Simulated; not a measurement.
# SiO2 (P3_121): V_O (site 1), q = +1

One charge state (+1) of a vacancy in SiO2 (P3_121), run in a cell of 36 host atoms with 1 O taken out.

Program: an electronic-structure code. Level of theory: plane-wave PAW DFT, r2SCAN; relaxation and single points of a defect supercell at fixed charge in a uniform background. Results are calculated unless marked as measured.

### 1. Set-up

The cell holds 35 atoms: 12 Si and 23 O. Cell: a = 7.318 Å, b = 7.318 Å, c = 9.842 Å, α = 70.4°, β = 70.4°, γ = 71.2°. It derives from SiO2 (space group P3_121). Nearest the centre at fractional (0.464, 0.320, 0.474): Si4 at 1.61 Å, Si19 at 1.62 Å, O34 at 2.62 Å, O17 at 2.62 Å, O14 at 2.62 Å, O13 at 2.64 Å, O27 at 2.65 Å, O29 at 2.65 Å. The cell carries charge +1.

Structure file:

```xyz
35
Lattice="-2.4606 4.2618 5.4165 4.9211 0.0000 5.4165 4.9211 8.5236 0.0000" Properties=species:S:1:pos:R:3 pbc="T T T"
Si    1.3066    2.2631    0.0000
Si    1.3066    2.2631    5.4165
Si    3.7672    1.9987    3.6110
Si    1.3066    6.2605    3.6110
Si    4.7684    4.2618    7.2220
Si   -0.1527    4.2618    7.2220
O     2.7678    6.0228    9.6663
O     5.7029    3.6474    6.0552
O     0.7818    3.6474    6.0552
O     3.8320    3.1152    2.4442
O     3.8320    3.1152    7.8608
O     1.3715    1.1466    1.1668
O     3.8320    5.4084    6.5833
O     0.7818    4.8762    2.9723
O     0.7818    4.8762    8.3889
O     2.7678    2.5008    4.7778
O     0.3072    6.7626    4.7778
Si    3.7672    6.5249    0.0000
Si    3.7672    6.5249    5.4165
Si    6.2277    6.2605    3.6110
Si    3.7672   10.5223    3.6110
Si    7.2290    8.5236    7.2220
Si    2.3079    8.5236    7.2220
O     5.2283   10.2846    4.2497
O     5.2283   10.2846    9.6663
O     8.1635    7.9092    6.0552
O     3.2424    7.9092    6.0552
O     6.2926    7.3770    2.4442
O     6.2926    7.3770    7.8608
O     3.8320    5.4084    1.1668
O     6.2926    9.6702    6.5833
O     3.2424    9.1380    2.9723
O     3.2424    9.1380    8.3889
O     5.2283    6.7626    4.7778
O     2.7678   11.0244    4.7778
```

Known beforehand: the electronic dielectric constant, (2.49, 2.49, 2.52), and the static one, (4.64, 4.64, 4.86), computed on the host (DFPT, PBEsol, on the r2SCAN cell), and a cell off the functional's own equilibrium shifts the ionic part.

The cell's shortest repeat is 7.3 Å.

The run is spin-polarised, with the moment locked to 1 μB.

### 2. Relaxing the atoms, r2SCAN

Each atom starts 0.05 Å or so off its site in a random direction. Forces are taken at one point at (¼, ¼, ¼). The cell holds 1 electron fewer than the neutral one, with a uniform background that keeps it neutral on the whole. The electron count is odd, so at least one spin is unpaired; this run locks the moment at 1 μB.

File qp1_M1.relax/input.yaml:

```yaml
crystal:
  lattice:
    - [-2.46055103, 4.2617994, 5.41653476]
    - [4.92110207, 0.0, 5.41653476]
    - [2.46055103, 4.2617994, 0.0]
  atoms:
    - { symbol: Si, position: [0.0, 0.0, 0.53102872] }
    - { symbol: Si, position: [0.5, 0.5, 0.03102872] }
    - { symbol: Si, position: [0.06781898, 0.59884769, 0.40115231] }
    - { symbol: Si, position: [0.56781898, 0.09884769, 0.90115231] }
    - { symbol: Si, position: [0.43218102, 0.90115231, 0.56781898] }
    - { symbol: Si, position: [0.93218102, 0.40115231, 0.06781898] }
    - { symbol: O, position: [0.46437959, 0.32020465, 0.94883341] }
    - { symbol: O, position: [0.96437959, 0.82020465, 0.44883341] }
    - { symbol: O, position: [0.19347781, 0.92443976, 0.66234724] }
    - { symbol: O, position: [0.69347781, 0.42443976, 0.16234724] }
    - { symbol: O, position: [0.01901895, 0.43223195, 0.711943] }
    - { symbol: O, position: [0.51901895, 0.93223195, 0.211943] }
    - { symbol: O, position: [0.03562041, 0.17979535, 0.23341764] }
    - { symbol: O, position: [0.53562041, 0.67979535, 0.73341764] }
    - { symbol: O, position: [0.48098105, 0.06776805, 0.6631939] }
    - { symbol: O, position: [0.98098105, 0.56776805, 0.1631939] }
    - { symbol: O, position: [0.30652219, 0.57556024, 0.28026481] }
    - { symbol: O, position: [0.80652219, 0.07556024, 0.78026481] }
  supercell: [1, 1, 2]
  defects: [{ vacancy: 6 }]
total_charge: 1
basis:
  ecutwfc: 500
  xc_grid: 2
hamiltonian:
  xc: r2scan
  pseudopotentials: { kind: paw, paw: { folder: soft_1 } }
kpoints:
  mp_grid: { grid: [1, 1, 1], shift: [0.25, 0.25, 0.25] }
magnetization:
  spin_polarized: true
  initial_magnetization: 1
  spin_locking: { lock_magnetization: hard }
scf:
  occupations: { method: fixed }
  max_iter: 80
output:
  forces: true
  charged_corrections: { epsilon: [2.49, 2.49, 2.52], static_epsilon: [4.64, 4.64, 4.86] }
relax:
  f_tol: 0.02
  max_steps: 80
  random_displacement: { amplitude: 0.05, seed: 9659 }
checkpoint:
  write: "../qp1_M1.relax.run"
  compress: false
  write_wavefunctions: true
  write_every: 100000
```

Run with:

```bash
$ dft run input.yaml --threads 4 --pin off --max-ram 7536MiB --backend cpu --events-out ev --progress --plain --runs-dir out
```

Numbers of over 12 decimals in the logs are rounded to 6 here.

What it wrote:

```text
[... repeated set-up lines and file paths are left out, and long positions are rounded to six places ...]
Warning: This run holds its total moment fixed (magnetization.spin_locking.lock_magnetization: hard) and mixes its density by anderson or broyden (scf.mixing.algorithm, typed or taken by auto). [...]
Engine: dft, aarch64-unknown-linux-gnu
Pseudopotentials: kind: paw
Pseudopotential: Si, paw, valence charge 4, recommended cutoff 500 eV (meta_gga), soft_1/Si.paw
Pseudopotential: O, paw, valence charge 6, recommended cutoff 500 eV (meta_gga), soft_1/O.paw
Functional definition: r2SCAN
  parameter k0 = 0.174
  parameter k1 = 0.065
  parameter a1 = 4.9479
  exchange = r2scan_x(k0 = k0, k1 = k1, a1 = a1)
  correlation = r2scan_c
Crystal: 35 atoms, lattice volume = 454.399 Å³
Basis set: ecut = 500 eV, 11545 PW (Γ), exchange–correlation on 108×108×144 points (8 copies of the dense FFT grid, shifted against one another)
Bands: 128, of which v1, the nominal top of the filled ones, is band 93 counted from 1 (92 counted from 0)
Symmetry: 1 space group operations
k-points: 1
Non-local potential: Si, projectors of the file, l = 0: 2, l = 1: 2, l = 2: 1
Non-local potential: O, projectors of the file, l = 0: 2, l = 1: 2, l = 2: 1
PAW form: soft (Blöchl's): semilocal exchange-correlation on the pseudo side does not see the compensation charge
PAW frozen core: Si, regenerated for the run's functional (the file was generated under x = pbe(κ = 0.804, μ = 0.219515), c = pbe(β = 0.066725))
PAW frozen core: O, regenerated for the run's functional (the file was generated under x = pbe(κ = 0.804, μ = 0.219515), c = pbe(β = 0.066725))
PAW one-centre angular grid: Si, 302 points (default); XC on 160 Gauss nodes
PAW one-centre angular grid: O, 302 points (default); XC on 160 Gauss nodes
Initial density: superposition of atomic densities (chi_scale 0.1, normalization cell, long waves kept (reshape's long-wave potential 0.18 eV rms))
Starting moments: Σ|m| = 1 μB on 35 of 35 sites
Initial wavefunctions: pseudopotential atomic-orbital guess
Functional: x = r2scan, c = r2scan; τ floored in thin density (d = 2e-4 eV/Å³)
SCF iter   1: F=—  HF=-20808.367519 eV  |F-HF|=—  |Δ(HF+E_count)|=         —  Δρ=7.01e-2 (↑6.76e-2 ↓7.01e-2)  dr2=8.00e1  dr2_τ=2.09e0  dr2_m=1.33e-1  M=1.000 μB ∫|m|=1.037 μB  β_m=1.20  ethr=3.10e-3  ⟨swp⟩=5.0  Hψ=872  notcnv=0  defer=66
preconditioner: auto → Resta (q_TF=auto, 2.349 Å⁻¹)  ε∞=2.6  [insulator: Δε(μ)=3.224 eV  Ē_g=18.892 eV  n_scr=102 (ndim 8)  ℏωp=23.7 eV  f_vac=0.004  ε∞_Penn≈2.6]
spin=Collinear: Resta preconditioning applied to the charge; magnetization (m = ρ↑ − ρ↓) channel mixes plain (no charge-response kernel on spin).
SCF iter   2: F=—  HF=-20792.050457 eV  |F-HF|=—  |Δ(HF+E_count)|=    1.63e1  Δρ=3.30e-2 (↑3.30e-2 ↓3.25e-2)  dr2=1.95e1  dr2_τ=2.24e-1  dr2_m=2.15e-3  M=1.000 μB ∫|m|=1.076 μB  β_m=1.20  ethr=3.10e-3  ⟨swp⟩=4.0  Hψ=477  notcnv=0  defer=66  κ⁻¹=1.0e0(r=1)
SCF iter   3: F=—  HF=-20790.280396 eV  |F-HF|=—  |Δ(HF+E_count)|=    1.77e0  Δρ=1.67e-2 (↑1.66e-2 ↓1.67e-2)  dr2=2.40e0  dr2_τ=4.62e-2  dr2_m=4.21e-3  M=1.000 μB ∫|m|=1.100 μB  β_m=1.20  ethr=3.10e-3  ⟨swp⟩=4.0  Hψ=430  notcnv=0  defer=64  κ⁻¹=4.6e-2(r=2)
SCF iter   4: F=—  HF=-20790.540120 eV  |F-HF|=—  |Δ(HF+E_count)|=   2.60e-1  Δρ=1.05e-2 (↑1.03e-2 ↓1.05e-2)  dr2=8.66e-1  dr2_τ=1.98e-2  dr2_m=1.65e-3  M=1.000 μB ∫|m|=1.090 μB  β_m=1.20  ethr=1.30e-3  ⟨swp⟩=2.5  Hψ=279  notcnv=0  defer=66  κ⁻¹=7.1e-3(r=3)
SCF iter   5: F=—  HF=-20790.683333 eV  |F-HF|=—  |Δ(HF+E_count)|=   1.43e-1  Δρ=1.44e-3 (↑1.44e-3 ↓1.39e-3)  dr2=2.80e-2  dr2_τ=5.69e-4  dr2_m=1.23e-3  M=1.000 μB ∫|m|=1.117 μB  β_m=1.20  ethr=4.68e-4  ⟨swp⟩=3.0  Hψ=296  notcnv=0  defer=67  κ⁻¹=6.3e-4(r=4)
SCF iter   6: F=—  HF=-20790.695911 eV  |F-HF|=—  |Δ(HF+E_count)|=   1.26e-2  Δρ=9.43e-4 (↑9.03e-4 ↓9.43e-4)  dr2=1.11e-2  dr2_τ=2.44e-4  dr2_m=3.43e-5  M=1.000 μB ∫|m|=1.091 μB  β_m=1.20  ethr=1.51e-5  ⟨swp⟩=2.5  Hψ=339  notcnv=0  defer=67  κ⁻¹=9.4e-5(r=5)
SCF iter   7: F=—  HF=-20790.701575 eV  |F-HF|=—  |Δ(HF+E_count)|=   5.66e-3  Δρ=4.07e-4 (↑4.07e-4 ↓4.02e-4)  dr2=2.03e-3  dr2_τ=4.59e-5  dr2_m=3.09e-5  M=1.000 μB ∫|m|=1.087 μB  β_m=1.20  ethr=5.99e-6  ⟨swp⟩=3.0  Hψ=339  notcnv=0  defer=67  κ⁻¹=2.2e-5(r=6)
SCF iter   8: F=—  HF=-20790.702753 eV  |F-HF|=—  |Δ(HF+E_count)|=   1.18e-3  Δρ=1.51e-4 (↑1.51e-4 ↓1.35e-4)  dr2=2.34e-4  dr2_τ=4.99e-6  dr2_m=5.28e-6  M=1.000 μB ∫|m|=1.089 μB  β_m=1.20  ethr=1.10e-6  ⟨swp⟩=2.0  Hψ=376  notcnv=0  defer=67  κ⁻¹=6.2e-6(r=7)
SCF iter   9: F=—  HF=-20790.702930 eV  |F-HF|=—  |Δ(HF+E_count)|=   1.78e-4  Δρ=7.85e-5 (↑7.85e-5 ↓7.68e-5)  dr2=7.42e-5  dr2_τ=1.27e-6  dr2_m=5.92e-7  M=1.000 μB ∫|m|=1.088 μB  β_m=1.20  ethr=1.26e-7  ⟨swp⟩=2.5  Hψ=354  notcnv=0  defer=67  κ⁻¹=6.9e-7(r=8)
SCF iter  10: F=—  HF=-20790.702990 eV  |F-HF|=—  |Δ(HF+E_count)|=   5.98e-5  Δρ=2.97e-5 (↑2.97e-5 ↓2.68e-5)  dr2=8.61e-6  dr2_τ=2.20e-7  dr2_m=2.76e-7  M=1.000 μB ∫|m|=1.087 μB  β_m=1.20  ethr=5.41e-9  ⟨swp⟩=3.0  Hψ=951  notcnv=0  κ⁻¹=5.9e-7(r=8)
SCF iter  11: F=-20790.702998 eV  HF=-20790.702996 eV  |F-HF|=1.90e-6  |Δ(HF+E_count)|=   5.65e-6  Δρ=1.30e-5 (↑1.24e-5 ↓1.30e-5)  dr2=1.67e-6  dr2_τ=5.27e-8  dr2_m=3.59e-8  M=1.000 μB ∫|m|=1.087 μB  ethr=4.65e-9  ⟨swp⟩=4.0  Hψ=724  notcnv=0
SCF 1 converged in 11 iterations: F = -20790.702998 eV  dr2 = 1.67e-6
  greatest PAW one-centre occupation: 0.873 electrons in one spin orbital (limit 2), on the O atom at site 34 (counted from 0), in its partial waves of l = 0
relax step   1: F+E_penalty+E_count = -20790.70299784 eV  Δ(F+E_penalty+E_count) = +0.000e0 eV  max|allowed force component| = 3.517e0 eV/Å  Δτ_max = 0.0000 Å  (11 SCF iters, dr2 threshold 1.00e-5 eV, accepted)
[... the SCF cycles and remarks between the steps are left out from here to the last step ...]
relax step   2: F+E_penalty+E_count = -20791.70641641 eV  Δ(F+E_penalty+E_count) = -1.003e0 eV  max|allowed force component| = 2.089e0 eV/Å  Δτ_max = 0.0546 Å  (7 SCF iters, dr2 threshold 1.00e-4 eV, accepted)
relax step   3: F+E_penalty+E_count = -20792.57119408 eV  Δ(F+E_penalty+E_count) = -8.648e-1 eV  max|allowed force component| = 4.009e-1 eV/Å  Δτ_max = 0.2000 Å  (8 SCF iters, dr2 threshold 1.00e-4 eV, accepted)
relax step   4: F+E_penalty+E_count = -20792.62377835 eV  Δ(F+E_penalty+E_count) = -5.258e-2 eV  max|allowed force component| = 1.669e-1 eV/Å  Δτ_max = 0.1327 Å  (8 SCF iters, dr2 threshold 1.00e-5 eV, accepted)
[...]
SCF iter   1: F=—  HF=-20792.654554 eV  |F-HF|=—  |Δ(HF+E_count)|=         —  Δρ=8.30e-7 (↑8.30e-7 ↓8.07e-7)  dr2=8.86e-9  dr2_τ=1.73e-10  dr2_m=2.65e-10  M=1.000 μB ∫|m|=1.068 μB  β_m=1.20  ethr=4.80e-12  ⟨swp⟩=1.0  Hψ=718  notcnv=0
SCF iter   2: F=-20792.654554 eV  HF=-20792.654554 eV  |F-HF|=5.94e-9  |Δ(HF+E_count)|=   4.44e-9  Δρ=5.74e-7 (↑5.74e-7 ↓5.66e-7)  dr2=5.11e-9  dr2_τ=7.04e-11  dr2_m=1.01e-11  M=1.000 μB ∫|m|=1.068 μB  ethr=4.79e-12  ⟨swp⟩=3.0  Hψ=459  notcnv=0
SCF 11 converged in 2 iterations: F = -20792.654554 eV  dr2 = 5.11e-9
NSCF: frozen V_eff on 1 k-points
the band table was solved once a step of the walk had ended and its energy, with any forces and stress, was formed, with the checks that follow a solve (1077 applications of the Hamiltonian). They found nothing against the state; [...]
SCF converged after 2 iterations
Stability not checked: this state was not tested for a lower state beside it, because the mixer in use, unlike msr1, does not test its closes by its own steps (another_mixer; see scf.mixing.algorithm and scf.lower_state_search)
Magnetization: 1.0000 μB (93.0000 up, 92.0000 down)
Absolute magnetization: 1.0724 μB (∫|ρ↑−ρ↓|, with the PAW one-centre terms)
Spin contamination: 0.0030 ħ² per cell (⟨S²⟩ above its minimum at these occupations)
Per-site moments (μB) at R_I (Å): [(0.00144383, 0.661481), (0.000104218, 0.664690), (4.487919518021044e-5, 0.663610), [... 32 left out ...]
Free energy (F): -20792.654554 eV
Harris-Foulkes:  -20792.654554 eV  (|F-HF|=5.94e-9)
Internal energy: -20792.654554 eV  (E = F + TS)
E sigma→0 (E₀):  -20792.654554 eV
Fermi energy:    2.543977 (↑ 2.543977, ↓ 1.954541) eV
--- Per-component energies (eV) ---
  E_band       = -967.923655
  E_kinetic    = 4509.509713
  E_local      = -11576.308320  (includes V_loc(G=0)·N_el)
  E_nonlocal   = 1440.968840
  E_hartree    = 4275.136859
  E_xc         = -2277.698436
  E_vxc        = -2992.359631  (∫ρ·V_xc dr)
  E_paw        = -10035.052526  (= ΣΔE_a)
  E_vpaw       = -1087.215680  (= ΣTr[D̂ρ^β])
  E_aug_tail   = 0.006439  (compensation charges beyond the density's cutoff)
  E_vtau       = 187.201650  (kinetic-family band-sum trace: ∫τ·v_τ [+ j·A + Jᵃ·Aᵃ] dr)
  E_ewald      = -7127.565280
  E_core_change = -1.651843  (= ΣΔE_core)
  E_smearing   = -0.000000  (= −TS)
  E_closure    = 0.000000  (closes the sum)
  E_deformation_potential = 11.633223  (in the stress; not in F)
  Σ components = -20792.654554   (vs F -20792.654554, Δ=0.00e0)
--- Forces (eV/Å), atoms counted from 1 ---
  atom   1  Si    -0.00071706     0.00057803    -0.00878077
  atom   2  Si     0.00438886     0.00317839    -0.00205767
  atom   3  Si     0.00261025     0.00324066     0.00148075
  atom   4  Si     0.00006683    -0.00376689     0.00531747
  atom   5  Si     0.00361168     0.00044830    -0.00405066
  atom   6  Si     0.01301965     0.00766803    -0.00465149
  atom   7  O      0.01008860     0.00351306     0.00926738
  atom   8  O     -0.00335839     0.00396585     0.00451201
  atom   9  O     -0.00023873    -0.00197735     0.00403985
  atom  10  O      0.00637531     0.00615292    -0.00329085
  atom  11  O      0.00440760     0.00542641    -0.00314848
  atom  12  O     -0.00090429    -0.00479195     0.00006634
  atom  13  O     -0.00404074     0.01636204    -0.01535068
  atom  14  O     -0.00354795    -0.00914959    -0.00276180
  atom  15  O     -0.00405950    -0.00420938    -0.00596791
  atom  16  O     -0.00263369    -0.00021119     0.00274866
  atom  17  O     -0.00370437     0.00180438    -0.00317095
  atom  18  Si    -0.00124123    -0.00155975    -0.00013424
  atom  19  Si    -0.00347560    -0.01645114     0.01438445
  atom  20  Si     0.00578414    -0.00269636    -0.00260640
  atom  21  Si     0.00043453     0.00029419    -0.00655819
  atom  22  Si     0.00024666    -0.00569480     0.00602690
  atom  23  Si    -0.00042895    -0.00648629     0.00048058
  atom  24  O     -0.00155042    -0.00426019     0.00260518
  atom  25  O      0.00272004     0.00212818     0.00144788
  atom  26  O      0.00089860     0.00082098    -0.00126493
  atom  27  O     -0.00333122     0.00371892     0.01094557
  atom  28  O     -0.01211069    -0.01714281     0.00832252
  atom  29  O      0.00384211     0.01160886    -0.00783338
  atom  30  O      0.00201902    -0.00486260     0.00011732
  atom  31  O     -0.00437399     0.00635425    -0.00403730
  atom  32  O     -0.00197606     0.00162531     0.00079752
  atom  33  O     -0.00304217     0.00231764    -0.00251297
  atom  34  O     -0.00415613     0.00312538     0.00344780
  atom  35  O     -0.00214299    -0.00224064     0.00065801
  max |Σ_I F_I| component: 1.51e-3 eV/Å
--- Charged-cell corrections in eV (Makov–Payne, q = +1.000 e, ε = [4.640, 4.640, 4.860]) ---
  F (periodic)     = -20792.654554  (uncorrected; the corrections below are reported, never added to it)
  E_corr1          = +0.556396  (monopole, q²α_M/2ε̄L, of the cell on which ε is isotropic)
  F Makov-Payne    = -20792.098157  (F + E_corr1; no measured alignment; for a localised charge, not one spread in a band: unchecked)
  no potential alignment in this run, which stands beside a crystal: run the host's input off dft write-host-input, and read the two finished runs by dft place-levels (neither reads a slab, a wire or a sheet, whose cell leaves a vacuum)
--- Band table (eV) ---
  k-point 0 ↑: bands = ["-18.4964", "-18.1733", "-18.0152", "-17.8576", [... 120 left out ...] "14.2558", "14.3518", "14.5915", "14.7127"]
  k-point 0 ↓: bands = ["-18.4424", "-18.1020", "-17.9868", "-17.8285", [... 120 left out ...] "14.3189", "14.4201", "14.6260", "14.7498"]
--- Relaxed structure (10 steps of the walk, 9 accepted, 0 SCFs on fresh bases) ---
  F+E_penalty+E_count = -20792.65455353 eV   max|allowed force component| = 1.711e-2 eV/Å
  atoms:
    - { symbol: Si, position: [0.007378, 0.005198, 0.259066] }
    - { symbol: Si, position: [0.506741, 0.510728, 0.022022] }
    - { symbol: Si, position: [0.071215, 0.605172, 0.197395] }
    - { symbol: Si, position: [0.583376, 0.091556, 0.452554] }
    - { symbol: Si, position: [0.434896, 0.901757, 0.285004] }
    - { symbol: Si, position: [0.935279, 0.408948, 0.033340] }
    - { symbol: O, position: [0.963224, 0.825666, 0.224099] }
    - { symbol: O, position: [0.198042, 0.925252, 0.328227] }
    - { symbol: O, position: [0.695462, 0.437354, 0.093292] }
    - { symbol: O, position: [0.013724, 0.436079, 0.350576] }
    - { symbol: O, position: [0.536110, 0.939954, 0.110327] }
    - { symbol: O, position: [0.041426, 0.186434, 0.113338] }
    - { symbol: O, position: [0.535013, 0.673053, 0.366620] }
    - { symbol: O, position: [0.479072, 0.060591, 0.346649] }
    - { symbol: O, position: [0.998374, 0.575009, 0.070953] }
    - { symbol: O, position: [0.310517, 0.580540, 0.148076] }
    - { symbol: O, position: [0.814643, 0.085571, 0.386557] }
    - { symbol: Si, position: [0.006772, -0.007064, 0.754962] }
    - { symbol: Si, position: [0.501482, 0.484690, 0.504728] }
    - { symbol: Si, position: [0.051076, 0.585589, 0.694027] }
    - { symbol: Si, position: [0.570543, 0.107307, 0.952739] }
    - { symbol: Si, position: [0.423302, 0.914207, 0.797931] }
    - { symbol: Si, position: [0.925625, 0.390016, 0.528372] }
    - { symbol: O, position: [0.483677, 0.329163, 0.976164] }
    - { symbol: O, position: [0.992797, 0.813111, 0.701307] }
    - { symbol: O, position: [0.192226, 0.919996, 0.828789] }
    - { symbol: O, position: [0.689102, 0.384053, 0.573738] }
    - { symbol: O, position: [0.002970, 0.434670, 0.855746] }
    - { symbol: O, position: [0.524239, 0.962162, 0.618199] }
    - { symbol: O, position: [0.046092, 0.176851, 0.608012] }
    - { symbol: O, position: [0.538355, 0.695022, 0.874559] }
    - { symbol: O, position: [0.447591, 0.085671, 0.852907] }
    - { symbol: O, position: [0.935438, 0.566809, 0.587435] }
    - { symbol: O, position: [0.291425, 0.512946, 0.620504] }
    - { symbol: O, position: [0.806011, 0.066540, 0.873640] }
```

It took 1.9 min on 4 threads of Arm Neoverse V1, shared host; peak memory 1.2 GiB.

Relaxation path:

| step | energy less that of the first step (eV) | largest force component (eV/Å) |
| --- | --- | --- |
| 1 | 0.0000 | 3.5166 |
| 2 | -1.0034 | 2.0895 |
| 3 | -1.8682 | 0.4009 |
| 4 | -1.9208 | 0.1669 |
| 5 | -1.9118 | 0.5233 |
| 6 | -1.9407 | 0.0765 |
| 7 | -1.9498 | 0.0501 |
| 8 | -1.9513 | 0.0132 |
| 9 | -1.9513 | 0.0132 |
| 10 | -1.9516 | 0.0171 |

Relaxation step 5 was tried and not accepted.

The atoms that moved most (Å, from the sites as typed, ahead of the random displacement, the mean shift of all atoms taken out):

| atom | dx | dy | dz | length |
| --- | --- | --- | --- | --- |
| O34 | -0.360 | -0.226 | -0.422 | 0.599 |
| O27 | -0.217 | -0.076 | -0.244 | 0.335 |
| O33 | 0.143 | -0.138 | -0.253 | 0.322 |
| O29 | 0.202 | 0.133 | 0.189 | 0.307 |
| O32 | 0.282 | 0.045 | -0.085 | 0.298 |
| O25 | -0.211 | -0.070 | 0.114 | 0.250 |
| Si20 | -0.049 | -0.121 | -0.164 | 0.210 |
| O9 | 0.126 | 0.118 | 0.079 | 0.190 |

Final coordinates:

```xyz
35
Lattice="-2.4606 4.2618 5.4165 4.9211 0.0000 5.4165 4.9211 8.5236 0.0000" Properties=species:S:1:pos:R:3 pbc="T T T"
Si    1.2823    2.2396    0.0681
Si    1.3749    2.3473    5.5112
Si    3.7743    1.9860    3.6637
Si    1.2422    6.3436    3.6558
Si    4.7701    4.2827    7.2400
Si   -0.1248    4.2701    7.2810
O     2.7959    6.0152    9.6896
O     5.6812    3.6417    6.0844
O     0.9001    3.7591    6.1359
O     3.8374    3.0467    2.4364
O     3.8494    3.2252    7.9952
O     1.3733    1.1426    1.2342
O     3.7999    5.4050    6.5435
O     0.8253    4.9964    2.9231
O     0.7223    4.8596    8.5223
O     2.8216    2.5855    4.8264
O     0.3189    6.7667    4.8760
Si    3.6638    6.4639   -0.0016
Si    3.6351    6.4393    5.3416
Si    6.1714    6.1333    3.4485
Si    3.8127   10.5523    3.6716
Si    7.3841    8.6053    7.2447
Si    2.2419    8.4485    7.1262
O     5.2335   10.3818    4.4028
O     5.0098   10.2088    9.7818
O     8.1330    7.8835    6.0244
O     3.0178    7.8271    5.8128
O     6.3430    7.3067    2.3705
O     6.4872    7.5035    8.0511
O     3.7490    5.3789    1.2076
O     6.3994    9.7488    6.6806
O     3.5175    9.1774    2.8884
O     3.3785    8.9937    8.1370
O     4.8608    6.5309    4.3569
O     2.6435   10.8816    4.7262
```

The largest force component ends at 0.0171 eV/Å, within the tolerance of 0.02 eV/Å. The energy fell by 1.95 eV, counted from the randomly displaced start.

The atoms nearest to the centre after the run:

| atom | distance (Å) |
| --- | --- |
| Si19 | 1.455 |
| Si4 | 1.668 |
| O34 | 2.156 |
| O27 | 2.400 |
| O29 | 2.499 |
| O14 | 2.566 |
| O13 | 2.590 |
| O17 | 2.635 |

[end of part 1 of 2]

[Logs are printed without paths, hosts, clocks, repeated set-up lines and the standing remarks that a program may print on its own settings, such as how far it seeks lower states.]

[Hosts, paths, dates, database ids (printed as entryN), source tags and the programs' standing remarks are cut or masked in the printed files.]

[A defect's name tells the site on which it was built; relaxed atoms can leave that site.]

[For some hosts the program warned that the k-mesh of the response run may be too coarse for force constants and the static dielectric constant; such warnings are not shown here.]
